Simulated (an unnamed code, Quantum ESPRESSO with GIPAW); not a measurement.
# ZnC2O4: reducing one 13C shielding tensor by hand

A GIPAW calculation (PBEsol, plane-wave PAW, Quantum ESPRESSO with GIPAW in a patched development version; no macroscopic shape term) gives this shielding tensor, in ppm and Cartesian axes, for one C site of ZnC2O4 (atom 11; CO2C; site symmetry 1):

```
      5.85        3.91       -1.19
     10.58      -20.76      -68.00
      2.23      -68.56       -9.09
```

The cell is the P2_1/c form of a database entry, atoms relaxed, static and at 0 K.

Shifts follow from reference lines fitted to measured solids with this functional and these files. 13C: δ = (162.2 − σ), zero at TMS, fitted to 6 measured values, from C, KHCO3, Li2CO3, MgCO3, Na2CO3 and SiC, with a scatter of 0.77 ppm r.m.s., on σ without the shape term. Kinds of site that fitted badly were split off after the misses were seen, so the scatter is that of the points kept.

**Task.** Find the isotropic shielding, the principal values, span and skew, and the reduced anisotropy and asymmetry, and turn them into shifts.

1. The isotropic value is a third of the trace: (5.85 − 20.76 − 9.09) / 3 = -8.0 ppm.

2. Line positions depend to first order on the symmetric part alone, (σ + σᵀ)/2. The antisymmetric part, at most 3.3 ppm here, drops out. Less the isotropic value, the symmetric part is

```
     13.85        7.24        0.52
      7.24      -12.76      -68.28
      0.52      -68.28       -1.09
```

3. For this traceless matrix D, let p = tr(D²)/6 = 1631 and q = det(D)/2 = -32416. With φ = arccos(q / p^(3/2)) / 3 = 39.83°, the eigenvalues are 2√p cos(φ + 120°·m): 62.0, 13.8 and -75.8. So σ11 = -83.8, σ22 = 5.8 and σ33 = 54.0 ppm.

4. Span Ω = σ33 − σ11 = 137.8 ppm. Skew κ = 3(σ_iso − σ22)/Ω = -0.30.

5. In the Haeberlen order, zz is the value farthest from σ_iso (-83.8), yy the nearest (5.8). The reduced anisotropy is σ_zz − σ_iso = -75.8 ppm and η = (σ_yy − σ_xx)/(σ_zz − σ_iso) = 0.64.

6. On the shift scale δ = (162.2 − σ): δ_iso = 170.2 ppm, δ11 = 246.0, δ22 = 156.4, δ33 = 108.2 ppm. From the shielding alone, a static powder pattern of a rigid site has its edges at δ11 and δ33 and its peak at δ22. The line's scatter, 0.77 ppm, is the least error to expect on δ_iso.

Wall times in the study that this comes from, which may hold more runs than are used here (PBEsol, ZnC2O4, 14 atoms, k-mesh 5×4×4, cutoff 55 Ry), all on 4 MPI ranks of Intel Xeon Platinum 8259CL at 2.50GHz (Skylake/Cascade Lake), shared host:

| program | run | wall time |
| --- | --- | --- |
| Quantum ESPRESSO | SCF | 6.1 min |
| Quantum ESPRESSO's gipaw.x | NMR shieldings | 42 min |

Each time is that of one step. Some steps read the files of earlier runs, which need not all be listed here.

[Banner, clock, file and message-heading lines were taken out of the pw.x and gipaw.x logs.]

[Logs are printed without paths, hosts, clocks, repeated set-up lines and the standing remarks that a program may print on its own settings, such as how far it seeks lower states.]

[Hosts, paths, dates, database ids (printed as entryN), source tags and the programs' standing remarks are cut or masked in the printed files.]

[This study's Quantum ESPRESSO runs used a patched development version (8.0dev).]
